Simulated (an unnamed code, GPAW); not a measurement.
## RbS3Br (model structure): optical spectrum from first principles

Wanted: where RbS3Br (model structure) starts to absorb, how strongly, and its refractive index. The structure is a model built here, which may or may not match a known phase. It was built so: All Cl replaced by Br and O replaced by S in the R3m structure of RbClO3. The cell is first relaxed with the unnamed code.

Method: DFT, PBE, plane-wave PAW (GPAW data sets), scalar-relativistic, RPA, optical limit, in GPAW 26.7.0.

## 1. The starting structure

It takes space group R3m (No. 160, trigonal). The conventional cell has a = 7.515 Å, b = 7.515 Å, c = 10.083 Å, α = 90.00°, β = 90.00°, γ = 120.00°. Rb has 9 S at 3.79 to 3.84 Å nearest. Br has 3 S at 1.82 Å nearest. Nearest to S lie 1 Br at 1.82 Å and 3 Rb at 3.79 to 3.84 Å. All Cl replaced by Br and O replaced by S in the R3m structure of RbClO3. Farther neighbours and most contacts between anions are not listed.

## 2. Relaxation

The structure was built or cut out here, so it is relaxed before any spectrum is computed.

This step: DFT, PBE, plane-wave PAW, default files, scalar-relativistic, relaxation (unnamed code).

Contents of input.yaml:

```yaml
crystal:
  lattice:
    - [3.7577096194, 2.1695146603, 3.36088429]
    - [-3.7577096194, 2.1695146603, 3.36088429]
    - [0.0, -4.3390293206, 3.36088429]
  atoms:
    - { symbol: Rb, position: [0.0, 0.0, 0.0] }
    - { symbol: Br, position: [0.4668, 0.4668, 0.4668] }
    - { symbol: S, position: [0.1389, 0.5277, 0.5277] }
    - { symbol: S, position: [0.5277, 0.5277, 0.1389] }
    - { symbol: S, position: [0.5277, 0.1389, 0.5277] }
kpoints:
  mp_grid: { grid: [4, 4, 4] }
scf:
  occupations: { method: fermi_dirac, width: 0.05 }
hamiltonian:
  xc: pbe
output:
  forces: true
  stress: true
relax:
  f_tol: 0.02
  max_steps: 50
  cell: {}
```

Run with:

```bash
dft run input.yaml --threads 1 --pin off --max-ram 4096MiB --backend cpu --events-out ev --progress --plain --runs-dir out
```

Numbers of over 12 decimals in the logs are rounded to 6 here.

What it wrote:

```text
Engine: dft, aarch64-unknown-linux-gnu
Pseudopotentials: kind: paw
Pseudopotential: Rb, paw, valence charge 9, recommended cutoff 420 eV (normal), Rb.paw
Pseudopotential: Br, paw, valence charge 7, recommended cutoff 420 eV (normal), Br.paw
Pseudopotential: S, paw, valence charge 6, recommended cutoff 420 eV (normal), S.paw
Functional definition: PBE
  parameter kappa = 0.804
  parameter beta = 0.066725
  exchange = pbe_x(kappa = kappa, mu = beta*pi^2/3)
  correlation = pbe_c(beta = beta)
Crystal: 5 atoms, lattice volume = 164.396 Å³
Basis set: ecut = 420 eV, 3233 PW (Γ), exchange–correlation on 80×80×80 points (8 copies of the dense FFT grid, shifted against one another)
Bands: 22, of which v1, the nominal top of the filled ones, is band 17 counted from 1 (16 counted from 0)
Symmetry: 6 space group operations
Space group: R3m (ITA 160), of the structure as read, at distance tolerance 5.5e-5 Å
k-points: 13 of 64 (time reversal used)
Non-local potential: Rb, projectors of the file, l = 0: 3, l = 1: 2, l = 2: 2
Non-local potential: Br, projectors of the file, l = 0: 2, l = 1: 2, l = 2: 2
Non-local potential: S, projectors of the file, l = 0: 2, l = 1: 2, l = 2: 2
PAW form: soft (Blöchl's): semilocal exchange-correlation on the pseudo side does not see the compensation charge
PAW one-centre angular grid: Rb, 110 points (default); XC on 64 Gauss nodes
PAW one-centre angular grid: Br, 110 points (default); XC on 64 Gauss nodes
PAW one-centre angular grid: S, 110 points (default); XC on 64 Gauss nodes
Initial density: superposition of atomic densities (neutral atoms: chi_scale 0, normalization atom), corrected by the library's trained network
Initial wavefunctions: pseudopotential atomic-orbital guess
Functional: x = pbe(κ = 0.804, μ = 0.219515), c = pbe(β = 0.066725)
SCF iter   1: F=—  HF=-8750.069856 eV  |F-HF|=—  |Δ(HF+E_count)|=         —  Δρ=3.49e-3  dr2=2.64e-2  ethr=1.77e-3  ⟨swp⟩=8.3  Hψ=1905  notcnv=0
preconditioner: auto → Resta (q_TF=auto, 2.098 Å⁻¹)  ε∞=3.1  [insulator: Δε(μ)=2.423 eV  Ē_g=11.006 eV  σ=0.050 eV  W_gap=1.00  n_scr=26 (ndim 8)  ℏωp=15.9 eV  f_vac=0.072  D(μ)=0.00/eV (n_scr^D=0)  ε∞_Penn≈3.1]
SCF iter   2: F=—  HF=-8750.057681 eV  |F-HF|=—  |Δ(HF+E_count)|=   1.22e-2  Δρ=1.69e-3  dr2=4.77e-3  ethr=7.75e-5  ⟨swp⟩=2.4  Hψ=612  notcnv=0  defer=8
SCF iter   3: F=—  HF=-8750.057534 eV  |F-HF|=—  |Δ(HF+E_count)|=   1.47e-4  Δρ=7.20e-4  dr2=9.87e-4  ethr=1.40e-5  ⟨swp⟩=2.1  Hψ=478  notcnv=0  defer=8
SCF iter   4: F=—  HF=-8750.058061 eV  |F-HF|=—  |Δ(HF+E_count)|=   5.27e-4  Δρ=1.45e-4  dr2=6.10e-5  ethr=2.90e-6  ⟨swp⟩=2.0  Hψ=396  notcnv=0  defer=8
SCF iter   5: F=—  HF=-8750.058165 eV  |F-HF|=—  |Δ(HF+E_count)|=   1.04e-4  Δρ=3.44e-5  dr2=4.03e-6  ethr=1.79e-7  ⟨swp⟩=2.0  Hψ=430  notcnv=0  defer=8
SCF iter   6: F=—  HF=-8750.058168 eV  |F-HF|=—  |Δ(HF+E_count)|=   2.75e-6  Δρ=1.31e-5  dr2=4.94e-7  ethr=1.19e-8  ⟨swp⟩=2.1  Hψ=478  notcnv=0  defer=8
SCF iter   7: F=-8750.058168 eV  HF=-8750.058168 eV  |F-HF|=2.12e-8  |Δ(HF+E_count)|=   1.37e-7  Δρ=3.49e-6  dr2=2.62e-8  ethr=2.94e-10  ⟨swp⟩=6.0  Hψ=1259  notcnv=0
SCF 1 converged in 7 iterations: F = -8750.058168 eV  dr2 = 2.62e-8
  greatest PAW one-centre occupation: 0.973 electrons in one spin orbital (limit 2), on the Rb atom at site 0 (counted from 0), in its partial waves of l = 0
relax step   1: F+E_penalty+E_count = -8750.05816793 eV  Δ(F+E_penalty+E_count) = +0.000e0 eV  max|allowed force component| = 1.304e1 eV/Å  Δτ_max = 0.0000 Å  P = +22.219 GPa  Ω = 164.396 Å³  (7 SCF iters, dr2 threshold 1.00e-7 eV, accepted)
Crystal: 5 atoms, lattice volume = 168.927 Å³
Basis set: ecut = 420 eV, 3317 PW (Γ), exchange–correlation on 80×80×80 points (8 copies of the dense FFT grid, shifted against one another)
Initial density: handed on by an earlier stage of this run
Initial wavefunctions: those handed on with the density
iter 1 solved again at ethr=2.34e-3 eV; its pass at ethr=3.10e-3 eV (dr2=7.95e-1 eV) is discarded
SCF iter   1: F=—  HF=-8755.173266 eV  |F-HF|=—  |Δ(HF+E_count)|=         —  Δρ=1.95e-2  dr2=7.86e-1  ethr=2.34e-3  ⟨swp⟩=1.0  Hψ=2070  notcnv=0
preconditioner: auto → Resta (q_TF=auto, 2.089 Å⁻¹)  ε∞=3.6  [insulator: Δε(μ)=0.994 eV  Ē_g=9.796 eV  σ=0.050 eV  W_gap=1.00  n_scr=26 (ndim 8)  ℏωp=15.6 eV  f_vac=0.042  D(μ)=0.00/eV (n_scr^D=0)  ε∞_Penn≈3.6]
SCF iter   2: F=—  HF=-8754.946841 eV  |F-HF|=—  |Δ(HF+E_count)|=   2.26e-1  Δρ=7.98e-3  dr2=8.61e-2  ethr=2.31e-3  ⟨swp⟩=2.0  Hψ=414  notcnv=0
SCF iter   3: F=—  HF=-8754.924830 eV  |F-HF|=—  |Δ(HF+E_count)|=   2.20e-2  Δρ=2.03e-3  dr2=6.17e-3  ethr=2.53e-4  ⟨swp⟩=3.6  Hψ=659  notcnv=0  defer=5
SCF iter   4: F=—  HF=-8754.924572 eV  |F-HF|=—  |Δ(HF+E_count)|=   2.58e-4  Δρ=4.77e-4  dr2=5.71e-4  ethr=1.81e-5  ⟨swp⟩=2.5  Hψ=457  notcnv=0  defer=5
SCF iter   5: F=—  HF=-8754.924690 eV  |F-HF|=—  |Δ(HF+E_count)|=   1.17e-4  Δρ=1.28e-4  dr2=5.50e-5  ethr=1.68e-6  ⟨swp⟩=2.5  Hψ=481  notcnv=0  defer=5
SCF iter   6: F=—  HF=-8754.924563 eV  |F-HF|=—  |Δ(HF+E_count)|=   1.27e-4  Δρ=3.39e-5  dr2=3.22e-6  ethr=1.62e-7  ⟨swp⟩=2.1  Hψ=400  notcnv=0  defer=5
SCF iter   7: F=-8754.924565 eV  HF=-8754.924565 eV  |F-HF|=1.42e-7  |Δ(HF+E_count)|=   2.33e-6  Δρ=8.55e-6  dr2=1.90e-7  ethr=1.47e-9  ⟨swp⟩=5.2  Hψ=1184  notcnv=0
SCF 2 converged in 7 iterations: F = -8754.924565 eV  dr2 = 1.90e-7
relax step   2: F+E_penalty+E_count = -8754.92456501 eV  Δ(F+E_penalty+E_count) = -4.866e0 eV  max|allowed force component| = 2.184e0 eV/Å  Δτ_max = 0.1920 Å  P = +3.796 GPa  Ω = 168.927 Å³  energy of the carried Pulay correction = -1.685e-4 eV  (7 SCF iters, dr2 threshold 5.00e-7 eV, accepted)
Crystal: 5 atoms, lattice volume = 171.961 Å³
Basis set: ecut = 420 eV, 3365 PW (Γ), exchange–correlation on 80×80×80 points (8 copies of the dense FFT grid, shifted against one another)
iter 1 solved again at ethr=1.79e-3 eV; its pass at ethr=3.10e-3 eV (dr2=6.08e-1 eV) is discarded
SCF iter   1: F=—  HF=-8755.467730 eV  |F-HF|=—  |Δ(HF+E_count)|=         —  Δρ=1.72e-2  dr2=6.08e-1  ethr=1.79e-3  ⟨swp⟩=1.0  Hψ=1858  notcnv=0
preconditioner: auto → Resta (q_TF=auto, 2.082 Å⁻¹)  ε∞=3.6  [insulator: Δε(μ)=0.578 eV  Ē_g=9.538 eV  σ=0.050 eV  W_gap=0.99  n_scr=26 (ndim 8)  ℏωp=15.5 eV  f_vac=0.038  D(μ)=0.01/eV (n_scr^D=0)  ε∞_Penn≈3.6]
SCF iter   2: F=—  HF=-8755.291607 eV  |F-HF|=—  |Δ(HF+E_count)|=   1.76e-1  Δρ=7.71e-3  dr2=1.21e-1  ethr=1.79e-3  ⟨swp⟩=2.0  Hψ=418  notcnv=0
SCF iter   3: F=—  HF=-8755.249636 eV  |F-HF|=—  |Δ(HF+E_count)|=   4.20e-2  Δρ=1.35e-3  dr2=5.53e-3  ethr=3.55e-4  ⟨swp⟩=2.5  Hψ=558  notcnv=0
[...]
relax step  13: F+E_penalty+E_count = -8757.93771424 eV  Δ(F+E_penalty+E_count) = -1.832e-1 eV  max|allowed force component| = 4.026e-1 eV/Å  Δτ_max = 0.1992 Å  P = +0.486 GPa  Ω = 192.010 Å³  energy of the carried Pulay correction = -9.610e-4 eV  (7 SCF iters, dr2 threshold 5.00e-7 eV, accepted)
relax step  14: F+E_penalty+E_count = -8757.97661104 eV  Δ(F+E_penalty+E_count) = -3.890e-2 eV  max|allowed force component| = 1.847e-1 eV/Å  Δτ_max = 0.1028 Å  P = -0.052 GPa  Ω = 192.168 Å³  energy of the carried Pulay correction = -9.660e-4 eV  (6 SCF iters, dr2 threshold 5.00e-7 eV, accepted)
relax step  15: F+E_penalty+E_count = -8758.04497469 eV  Δ(F+E_penalty+E_count) = -6.836e-2 eV  max|allowed force component| = 1.554e-1 eV/Å  Δτ_max = 0.2000 Å  P = -0.113 GPa  Ω = 189.818 Å³  energy of the carried Pulay correction = -8.901e-4 eV  (6 SCF iters, dr2 threshold 5.00e-7 eV, accepted)
relax step  16: F+E_penalty+E_count = -8758.09995834 eV  Δ(F+E_penalty+E_count) = -5.498e-2 eV  max|allowed force component| = 1.345e-1 eV/Å  Δτ_max = 0.1946 Å  P = -0.154 GPa  Ω = 189.159 Å³  energy of the carried Pulay correction = -8.687e-4 eV  (6 SCF iters, dr2 threshold 5.00e-7 eV, accepted)
relax step  17: F+E_penalty+E_count = -8758.15965549 eV  Δ(F+E_penalty+E_count) = -5.970e-2 eV  max|allowed force component| = 1.615e-1 eV/Å  Δτ_max = 0.1949 Å  P = -0.330 GPa  Ω = 186.531 Å³  energy of the carried Pulay correction = -7.822e-4 eV  (6 SCF iters, dr2 threshold 5.00e-7 eV, accepted)
relax step  18: F+E_penalty+E_count = -8758.21858227 eV  Δ(F+E_penalty+E_count) = -5.893e-2 eV  max|allowed force component| = 1.138e-1 eV/Å  Δτ_max = 0.1951 Å  P = -0.282 GPa  Ω = 182.699 Å³  energy of the carried Pulay correction = -6.539e-4 eV  (6 SCF iters, dr2 threshold 5.00e-7 eV, accepted)
relax step  19: F+E_penalty+E_count = -8758.16602021 eV  Δ(F+E_penalty+E_count) = +5.256e-2 eV  max|allowed force component| = 5.964e-1 eV/Å  Δτ_max = 0.1722 Å  P = +0.544 GPa  Ω = 176.578 Å³  energy of the carried Pulay correction = -4.430e-4 eV  (6 SCF iters, dr2 threshold 5.00e-7 eV, rejected (line search))
relax step  20: F+E_penalty+E_count = -8758.23354290 eV  Δ(F+E_penalty+E_count) = -1.496e-2 eV  max|allowed force component| = 5.889e-2 eV/Å  Δτ_max = 0.0493 Å  P = -0.038 GPa  Ω = 178.470 Å³  energy of the carried Pulay correction = -5.090e-4 eV  (10 SCF iters, accepted)
relax step  21: F+E_penalty+E_count = -8758.24413487 eV  Δ(F+E_penalty+E_count) = -1.059e-2 eV  max|allowed force component| = 1.554e-2 eV/Å  Δτ_max = 0.0496 Å  P = +0.052 GPa  Ω = 175.781 Å³  energy of the carried Pulay correction = -4.150e-4 eV  (6 SCF iters, dr2 threshold 2.67e-7 eV, accepted)
relax step  22: F+E_penalty+E_count = -8758.24749289 eV  Δ(F+E_penalty+E_count) = -3.358e-3 eV  max|allowed force component| = 3.170e-2 eV/Å  Δτ_max = 0.0539 Å  P = +0.128 GPa  Ω = 174.341 Å³  energy of the carried Pulay correction = -3.640e-4 eV  (7 SCF iters, dr2 threshold 5.34e-8 eV, accepted)
relax step  23: F+E_penalty+E_count = -8758.24806799 eV  Δ(F+E_penalty+E_count) = -5.751e-4 eV  max|allowed force component| = 1.319e-2 eV/Å  Δτ_max = 0.0101 Å  P = +0.052 GPa  Ω = 175.259 Å³  energy of the carried Pulay correction = -3.966e-4 eV  (5 SCF iters, dr2 threshold 6.28e-8 eV, accepted)
relax step  24: F+E_penalty+E_count = -8758.24815613 eV  Δ(F+E_penalty+E_count) = -8.814e-5 eV  max|allowed force component| = 1.003e-3 eV/Å  Δτ_max = 0.0039 Å  P = +0.003 GPa  Ω = 175.778 Å³  energy of the carried Pulay correction = -4.149e-4 eV  (5 SCF iters, dr2 threshold 1.07e-8 eV, accepted)
Initial wavefunctions: pseudopotential atomic-orbital guess (no wavefunctions were taken with the density)
iter 1 solved again at ethr=3.31e-7 eV; its pass at ethr=3.10e-3 eV (dr2=1.13e-4 eV) is discarded
SCF iter   1: F=—  HF=-8758.248460 eV  |F-HF|=—  |Δ(HF+E_count)|=         —  Δρ=2.45e-5  dr2=1.26e-7  ethr=3.31e-7  ⟨swp⟩=3.5  Hψ=2504  notcnv=0
eigensolver tolerance schedule: the retry pair's looser diagonalisation over-reported the residual by 891.37 of it (diagonalisation noise at 0.11 of the residual, at the tolerance the schedule requests for it); recorded, not acted on — ethr = c·dr2/N_el stays at c = 1.0e-1
preconditioner: auto → Resta (q_TF=auto, 2.075 Å⁻¹)  ε∞=3.6  [insulator: Δε(μ)=1.542 eV  Ē_g=9.462 eV  σ=0.050 eV  W_gap=1.00  n_scr=26 (ndim 8)  ℏωp=15.3 eV  f_vac=0.063  D(μ)=0.00/eV (n_scr^D=0)  ε∞_Penn≈3.6]
SCF iter   2: F=—  HF=-8758.248524 eV  |F-HF|=—  |Δ(HF+E_count)|=   6.33e-5  Δρ=1.31e-5  dr2=3.64e-8  ethr=3.71e-10  ⟨swp⟩=2.7  Hψ=599  notcnv=0
SCF iter   3: F=—  HF=-8758.248525 eV  |F-HF|=—  |Δ(HF+E_count)|=   1.09e-6  Δρ=1.39e-6  dr2=2.07e-9  ethr=1.07e-10  ⟨swp⟩=2.0  Hψ=494  notcnv=0
SCF iter   4: F=—  HF=-8758.248525 eV  |F-HF|=—  |Δ(HF+E_count)|=   2.82e-9  Δρ=4.92e-7  dr2=3.08e-10  ethr=6.10e-12  ⟨swp⟩=2.1  Hψ=405  notcnv=0
SCF iter   5: F=-8758.248525 eV  HF=-8758.248525 eV  |F-HF|=9.09e-12  |Δ(HF+E_count)|=  2.84e-10  Δρ=9.59e-8  dr2=3.39e-11  ethr=1.00e-12  ⟨swp⟩=5.2  Hψ=1186  notcnv=0
SCF 25 converged in 5 iterations: F = -8758.248525 eV  dr2 = 3.39e-11
relax step  25: F+E_penalty+E_count = -8758.24852486 eV  Δ(F+E_penalty+E_count) = -3.687e-4 eV  max|allowed force component| = 1.381e-3 eV/Å  Δτ_max = 0.0000 Å  P = +0.003 GPa  Ω = 175.778 Å³  stress off target by 4.10e-3 GPa  SCF on the basis re-selected at this cell (its energy is not comparable with the rows above)  (5 SCF iters)
basis re-selected at this cell: Δ(F+E_penalty+E_count) = -3.687e-4 eV, ΔP = +0.000 GPa vs the last step (what re-selecting the basis moved, of the pressure what is left beyond the Pulay correction that the steps carried, after the strain that the cell walked since its last selection, with what the two solves' SCF thresholds leave and, on support functions, any second-order correction that the steps lacked; it is no m [...]
SCF converged after 5 iterations
Free energy (F): -8758.248525 eV
Harris-Foulkes:  -8758.248525 eV  (|F-HF|=9.09e-12)
Internal energy: -8758.248525 eV  (E = F + TS)
E sigma→0 (E₀):  -8758.248525 eV
Entropy (-TS):   -0.000000 eV (-0.000 meV/atom)
Fermi energy:    2.639533 eV
--- Per-component energies (eV) ---
  E_band       = -193.201363
  E_kinetic    = 640.808825
  E_local      = -1443.076444  (includes V_loc(G=0)·N_el)
  E_nonlocal   = 330.409615
  E_hartree    = 420.413868
  E_xc         = -683.585161
  E_vxc        = -498.766247  (∫ρ·V_xc dr)
  E_paw        = -6665.249641  (= ΣΔE_a)
  E_vpaw       = -63.404898  (= ΣTr[D̂ρ^β])
  E_aug_tail   = 0.000004  (compensation charges beyond the density's cutoff)
  E_ewald      = -1357.969590
  E_smearing   = -0.000000  (= −TS)
  E_closure    = 0.000000  (closes the sum)
  Σ components = -8758.248525   (vs F -8758.248525, Δ=0.00e0)
--- Forces (eV/Å), atoms counted from 1 ---
  atom   1  Rb     0.00000000    -0.00000000     0.00023442
  atom   2  Br     0.00000000     0.00000000     0.00032846
  atom   3  S     -0.00119577    -0.00069038    -0.00018811
  atom   4  S     -0.00000000     0.00138076    -0.00018811
  atom   5  S      0.00119577    -0.00069038    -0.00018811
  max |Σ_I F_I| component: 1.45e-6 eV/Å
--- Stress (GPa, compression-positive) ---
        0.002673      -0.000000      -0.000000
       -0.000000       0.002673       0.000000
       -0.000000       0.000000       0.004102
  P = ⅓ Tr σ = 0.0031 GPa (0.031 kbar)
--- Relaxed structure (24 steps of the walk, 23 accepted, 1 SCFs on fresh bases) ---
  F+E_penalty+E_count = -8758.24852486 eV   max|allowed force component| = 1.381e-3 eV/Å   (the final SCF, on the basis selected at the relaxed cell)
  cell:  # Å, volume = 175.7778 Å³
    - [3.787218, 2.186551, 3.537795]
    - [-3.787218, 2.186551, 3.537795]
    - [6.262762951838096e-18, -4.373103, 3.537795]
  atoms:
    - { symbol: Rb, position: [0.051517, 0.051517, 0.051517] }
    - { symbol: Br, position: [0.367106, 0.367106, 0.367106] }
    - { symbol: S, position: [-0.065168, 0.653823, 0.653823] }
    - { symbol: S, position: [0.653823, 0.653823, -0.065168] }
    - { symbol: S, position: [0.653823, -0.065168, 0.653823] }
```

It took 86 s on 1 thread of Arm Neoverse V2, shared host; peak memory 0.35 GiB.

The steps of the relaxation (22 of 25):

| step | energy less that of the first step (eV) | largest force component (eV/Å) | pressure (GPa) | volume (Å³) |
| --- | --- | --- | --- | --- |
| 1 | 0.0000 | 13.0441 | 22.22 | 164.40 |
| 2 | -4.8664 | 2.1837 | 3.80 | 168.93 |
| 3 | -5.1916 | 1.6585 | 1.61 | 171.96 |
| 4 | -5.3410 | 0.8487 | 0.56 | 170.19 |
| 6 | -5.5360 | 0.3241 | 1.16 | 148.71 |
| 7 | -5.5901 | 0.2746 | 1.12 | 149.40 |
| 8 | -5.6573 | 0.3804 | 0.63 | 154.90 |
| 9 | -5.9296 | 1.5821 | 2.33 | 154.17 |
| 10 | -6.7002 | 1.6524 | 5.12 | 152.43 |
| 11 | -7.1067 | 1.9914 | 7.24 | 161.13 |
| 12 | -7.6964 | 0.9233 | 0.54 | 181.97 |
| 14 | -7.9184 | 0.1847 | -0.05 | 192.17 |
| 15 | -7.9868 | 0.1554 | -0.11 | 189.82 |
| 16 | -8.0418 | 0.1345 | -0.15 | 189.16 |
| 17 | -8.1015 | 0.1615 | -0.33 | 186.53 |
| 18 | -8.1604 | 0.1138 | -0.28 | 182.70 |
| 19 | -8.1079 | 0.5964 | 0.54 | 176.58 |
| 20 | -8.1754 | 0.0589 | -0.04 | 178.47 |
| 22 | -8.1893 | 0.0317 | 0.13 | 174.34 |
| 23 | -8.1899 | 0.0132 | 0.05 | 175.26 |
| 24 | -8.1900 | 0.0010 | 0.00 | 175.78 |
| 25* | -8.1904 | 0.0014 | 0.00 | 175.78 |

Relaxation steps marked * repeat the geometry before them on a plane-wave basis chosen anew for their cell, so energy and pressure can jump there. Other such steps can lie between the rows shown. Relaxation step 19 was tried and not accepted.

Forces are held to the 6 operations that the run works with; a distortion that breaks them can't arise in this run.

| conventional cell, symmetrised | before | after | change |
| --- | --- | --- | --- |
| a (Å) | 7.515 | 7.574 | +0.8 % |
| b (Å) | 7.515 | 7.574 | +0.8 % |
| c (Å) | 10.083 | 10.613 | +5.3 % |
| volume (Å³/atom) | 32.88 | 35.16 | +6.9 % |

The atoms that moved most (Å, as changes of fractional coordinates times the final cell):

| atom | dx | dy | dz | length |
| --- | --- | --- | --- | --- |
| S3 | -1.251 | -0.722 | 0.170 | 1.454 |
| S5 | 1.251 | -0.722 | 0.170 | 1.454 |
| S4 | 0.000 | 1.444 | 0.170 | 1.454 |
| Br2 | 0.000 | 0.000 | -1.058 | 1.058 |
| Rb1 | 0.000 | 0.000 | 0.547 | 0.547 |

The relaxed structure:

```xyz
5
Lattice="3.7872 2.1866 3.5378 -3.7872 2.1866 3.5378 0.0000 -4.3731 3.5378" Properties=species:S:1:pos:R:3 pbc="T T T"
Rb    0.0000    0.0000    0.5468
Br    0.0000    0.0000    3.8962
S    -2.7230   -1.5721    4.3956
S     0.0000    3.1442    4.3956
S     2.7230   -1.5721    4.3956
```

The relaxation ends with a largest force component of 0.0014 eV/Å and a pressure of 0.00 GPa.

(Continued in part 2 of 3.)

[Machine, clock and banner lines and Python warnings are left out of the logs.]

[Logs are printed without paths, hosts, clocks, repeated set-up lines and the standing remarks that a program may print on its own settings, such as how far it seeks lower states.]

[Hosts, paths, dates, database ids (printed as entryN), source tags and the programs' standing remarks are cut or masked in the printed files.]
